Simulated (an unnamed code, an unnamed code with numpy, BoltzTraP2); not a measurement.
# Strain and the band edges of ZnCdSe2, part 2 of 2

Aim: how do the band edges of ZnCdSe2 move and split under small strains? The cell was relaxed beforehand at this level; its volume lies 5.9 % under that of the starting entry.

unnamed code; DFT PBEsol, scalar-relativistic, plane waves, PAW.

So far. Step 5 (Strained cell: uniform, -0.5 %): The pressure is 0.89 GPa.

### 8. Strained cell: along z, +0.5 %

A stretch along z gives the potentials and stresses for that axis.

The cell differs from the one that the last finished run ended in (a 7.213 → 7.248 Å, b 7.213 → 7.248 Å, c 7.216 → 7.248 Å).

The input, input.yaml:

```yaml
crystal:
  lattice:
    - [2.064653534, 1.1920282736, 6.8445344469]
    - [-2.064653534, 1.1920282736, 6.8445344469]
    - [0.0, -2.3840565472, 6.8445344469]
  atoms:
    - { symbol: Zn, position: [0.5005948253, 0.5005948253, 0.5005948253] }
    - { symbol: Cd, position: [0.9981002981, 0.9981002981, 0.9981002981] }
    - { symbol: Se, position: [0.8697771911, 0.8697771911, 0.8697771911] }
    - { symbol: Se, position: [0.3815276856, 0.3815276856, 0.3815276856] }
kpoints:
  mp_grid: { grid: [6, 6, 6] }
hamiltonian:
  xc: pbesol
scf:
  occupations: { method: gaussian, width: 0.01 }
  n_extra_bands: 8
output:
  forces: true
  stress: true
  eigenvalues: true
  eigenstates: { kpoints: [[0.0, 0.0, 0.0], [0.0, 0.0, 0.0]] }
  write_potential: true
  volumetric_format: npy
relax:
  adjacent_minimum: "off"
  f_tol: 0.002
  max_steps: 30
```

The run is started by

```sh
> dft run input.yaml --threads 2 --pin off --max-ram 5120MiB --backend cpu --events-out ev --progress --plain --runs-dir out
```

Numbers of over 12 decimals in the logs are rounded to 6 here.

The program printed:

```text
[...]
Crystal: 4 atoms, lattice volume = 101.072 Å³
Basis set: ecut = 420 eV, 1925 PW (Γ), FFT grids on a1−a2, a2, −a2+a3, exchange–correlation on 60×100×60 points (8 copies of the dense FFT grid, shifted against one another)
Bands: 40, of which v1, the nominal top of the filled ones, is band 32 counted from 1 (31 counted from 0)
Symmetry: 6 space group operations
[...]
--- Relaxed structure (5 steps of the walk, 5 accepted, 0 SCFs on fresh bases) ---
  F+E_penalty+E_count = -22315.76049482 eV   max|allowed force component| = 6.498e-4 eV/Å
  atoms:
    - { symbol: Zn, position: [0.500396, 0.500396, 0.500396] }
    - { symbol: Cd, position: [0.997983, 0.997983, 0.997983] }
    - { symbol: Se, position: [0.869972, 0.869972, 0.869972] }
    - { symbol: Se, position: [0.381649, 0.381649, 0.381649] }
[key lines of the parts left out:]
SCF converged after 4 iterations
Free energy (F): -22315.760495 eV
Fermi energy:    7.531999 eV
P = ⅓ Tr σ = -0.2861 GPa (-2.861 kbar)
```

The job ended after 27 s (2 threads of Intel Xeon Platinum 8259CL at 2.50GHz (Skylake/Cascade Lake), shared host; peak memory 0.51 GiB; 52 s of CPU time).

From the run's Fermi level; bands 1 to 32 are filled. Levels at the listed points:

```csv
k1,k2,k3,band 30 (eV),band 31 (eV),band 32 (eV),band 33 (eV),band 34 (eV),band 35 (eV)
0,0,0,-0.518,-0.3017,-0.3017,0.3016,2.107,5.263
0,0,0,-0.518,-0.3017,-0.3017,0.3016,2.107,5.263
```

### 9. Strained cell: along z, -0.5 %

The opposite sign, so that central differences cancel the even orders.

The cell differs from the one that the last finished run ended in (a 7.248 → 7.184 Å, b 7.248 → 7.184 Å, c 7.248 → 7.184 Å, α 33.1 → 33.4°, β 33.1 → 33.4°, γ 33.1 → 33.4°).

input.yaml, as its differences from that of step 8:

```diff
@@ -2,5 +2,5 @@
   lattice:
-    - [2.064653534, 1.1920282736, 6.8445344469]
-    - [-2.064653534, 1.1920282736, 6.8445344469]
-    - [0.0, -2.3840565472, 6.8445344469]
+    - [2.064653534, 1.1920282736, 6.7764296265]
+    - [-2.064653534, 1.1920282736, 6.7764296265]
+    - [0.0, -2.3840565472, 6.7764296265]
   atoms:
```

The program printed:

```text
[...]
Crystal: 4 atoms, lattice volume = 100.066 Å³
Basis set: ecut = 420 eV, 1925 PW (Γ), FFT grids on a1−a2, a2, −a2+a3, exchange–correlation on 60×100×60 points (8 copies of the dense FFT grid, shifted against one another)
Bands: 40, of which v1, the nominal top of the filled ones, is band 32 counted from 1 (31 counted from 0)
Symmetry: 6 space group operations
[...]
--- Relaxed structure (5 steps of the walk, 5 accepted, 0 SCFs on fresh bases) ---
  F+E_penalty+E_count = -22315.76062784 eV   max|allowed force component| = 8.582e-4 eV/Å
  atoms:
    - { symbol: Zn, position: [0.500786, 0.500786, 0.500786] }
    - { symbol: Cd, position: [0.998226, 0.998226, 0.998226] }
    - { symbol: Se, position: [0.869590, 0.869590, 0.869590] }
    - { symbol: Se, position: [0.381398, 0.381398, 0.381398] }
[key lines of the parts left out:]
SCF converged after 4 iterations
Free energy (F): -22315.760628 eV
Fermi energy:    7.682003 eV
P = ⅓ Tr σ = 0.3106 GPa (3.106 kbar)
```

Wall time 26 s (2 threads); peak memory 0.48 GiB.

From the run's Fermi level; bands 1 to 32 are filled. Levels at the listed points:

```csv
k1,k2,k3,band 30 (eV),band 31 (eV),band 32 (eV),band 33 (eV),band 34 (eV),band 35 (eV)
0,0,0,-0.4978,-0.3253,-0.3253,0.3252,2.059,5.28
0,0,0,-0.4978,-0.3253,-0.3253,0.3252,2.059,5.28
```

### 10. Deformation potentials

Levels of different cells share no zero. Differences between bands need none; single edges are taken against a deep semicore band.

This step: DFT PBEsol, scalar-relativistic, plane waves, PAW (unnamed code with numpy post-processing).

Numbers from this step:

```yaml
modulus_for_uniform_scaling_voigt: 57 GPa
conduction_volume_potential: -4.557 eV, from the deepest semicore band
valence_volume_potential: -2.236 eV, from the deepest semicore band
longitudinal_constants: 86.6, 86.6, 101.6 GPa, along x, y and z of the run's Cartesian frame, ions relaxed
effective_acoustic_potentials: 4.63, 2.78 eV, electrons and holes, as the scattering model takes them: the volume part, with a shear part where a uniaxial potential or b and d were obtained; below cubic symmetry the r.m.s. over the strain directions that were run, each counted once
bulk_modulus: 56.8 GPa
volume_deformation_potential_of_the_gap: -2.322 eV, dE_gap/dlnV
pressure_coefficient_of_the_gap: 37.7 meV/GPa
```

Central differences at +-0.005; hydro per unit volume strain; mean over a degenerate set; potential at the nuclei: smooth potential under a Gaussian of 0.2 Å, mean over atoms; neither reference gives absolute potentials. Deformation, by row:

```csv
strain,band,point,kx (Å⁻¹),ky (Å⁻¹),kz (Å⁻¹),"dE/d(strain), from the electrostatic potential at the nuclei (eV)",the same from the deepest semicore band (eV),lowest branch less the mean (eV),highest branch less the mean (eV)
hydro,conduction,Γ,0,0,0,-,-4.557,-,-
hydro,valence,Γ,0,0,0,-,-2.236,0,0
xx,conduction,Γ,0,0,0,-,-4.345,-,-
xx,valence,Γ,0,0,0,-,-3.251,-2.21,2.21
zz,conduction,Γ,0,0,0,-,-4.908,-,-
zz,valence,Γ,0,0,0,-,-0.178,0,0
```

One per cent more volume, by uniform scaling, moves the gap of 0.63 eV by -23 meV.

### 11. Summary of results

| Property | Result |
| --- | --- |
| modulus for uniform scaling (Voigt) | 57 GPa |
| conduction volume potential | -4.557 eV, from the deepest semicore band |
| valence volume potential | -2.236 eV, from the deepest semicore band |
| longitudinal constants | 86.6, 86.6, 101.6 GPa, along x, y and z of the run's Cartesian frame, ions relaxed |
| effective acoustic potentials | 4.63, 2.78 eV, electrons and holes, as the scattering model takes them: the volume part, with a shear part where a uniaxial potential or b and d were obtained; below cubic symmetry the r.m.s. over the strain directions that were run, each counted once |
| bulk modulus | 56.8 GPa |
| volume deformation potential of the gap | -2.322 eV, dE_gap/dlnV |
| pressure coefficient of the gap | 37.7 meV/GPa |

The gap changes by -2.32 eV per unit of uniform volume strain, and by 38 meV per GPa of hydrostatic pressure. Uniform shrinking of the cell opens the gap. Pressure strains the axes unevenly, so the pressure coefficient follows from the strain along each axis and is not the volume potential over the bulk modulus. Differences between bands need no reference. Shifts of a single edge depend on the reference, and the one used here is not absolute. Spin–orbit coupling is left out, which can shift and split bands of the heavier elements. Below cubic symmetry pressure strains the axes unequally, so the pressure coefficient is built from the potentials along the axes and differs from −a/B.

[Launcher and loader lines and one remark on files are left out of these logs.]

[Logs are printed without paths, hosts, clocks, repeated set-up lines and the standing remarks that a program may print on its own settings, such as how far it seeks lower states.]

[Hosts, paths, dates, database ids (printed as entryN), source tags and the programs' standing remarks are cut or masked in the printed files.]
